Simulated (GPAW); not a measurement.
Computed results, one entry a study.

## CsNbN2 (Fd-3m): one start, several treatments of the self-energy

It takes space group Fd-3m (No. 227, cubic). Conventional cell: a = 8.962 Å, b = 8.962 Å, c = 8.962 Å, α = 90.00°, β = 90.00°, γ = 90.00°. Cs has 12 N at 3.72 Å and 4 Cs at 3.88 Å and 4 Nb at 3.88 Å nearest. Nb has 4 N at 1.94 Å nearest. Nearest to N lie 2 Nb at 1.94 Å and 6 Cs at 3.72 Å. Farther neighbours and most contacts between anions are not listed.

| Item | Value |
| --- | --- |
| method | DFT, LDA, plane waves, PAW (and 3 further levels or steps) |
| program | GPAW 26.7.0 |
| settings of one run | cutoff 600 eV, GPAW PAW setups 1.2.1 data release, 2×2×2 k-mesh, nbands 418 |
| cost | 6 runs, 6.7 min in all on 4 MPI ranks of Arm Neoverse V1, shared host (the runs of this entry) |
| notes | The cell and positions are those that the Materials Project relaxed with its own functionals (PBE, PBE+U or r2SCAN), kept fixed. Limits: no spin-orbit coupling. Bands and cutoff are finite, so the gap is not at the basis limit. The miss can reach some tenths of an eV and take either sign; the mesh is an error of its own. The 2×2×2 mesh is coarse for this cell, which bears on the long-range parts of exchange and screening. |
| G0W0, Godby-Needs plasmon pole | 2.791 eV |
| one-shot HSE06 | 3.125 eV |
| G0W0, extrapolated in the cutoff | 3.003 eV |
| one-shot PBE0 | 3.769 eV |
| G0W0, full frequency, Hilbert transform | 2.707 eV |
| known limits | not at the basis limit; no spin-orbit coupling; coarse k mesh |

One-shot HSE06: +0.333 eV against G0W0, Godby-Needs plasmon pole. G0W0, extrapolated in the cutoff: +0.212 eV against G0W0, Godby-Needs plasmon pole, at other bands or cutoff, so not like for like.

[Runs of the session that timed out or met a known fault of the program may be left out.]

[Hosts, paths, dates, database ids (printed as entryN), source tags and the programs' standing remarks are cut or masked in the printed files.]
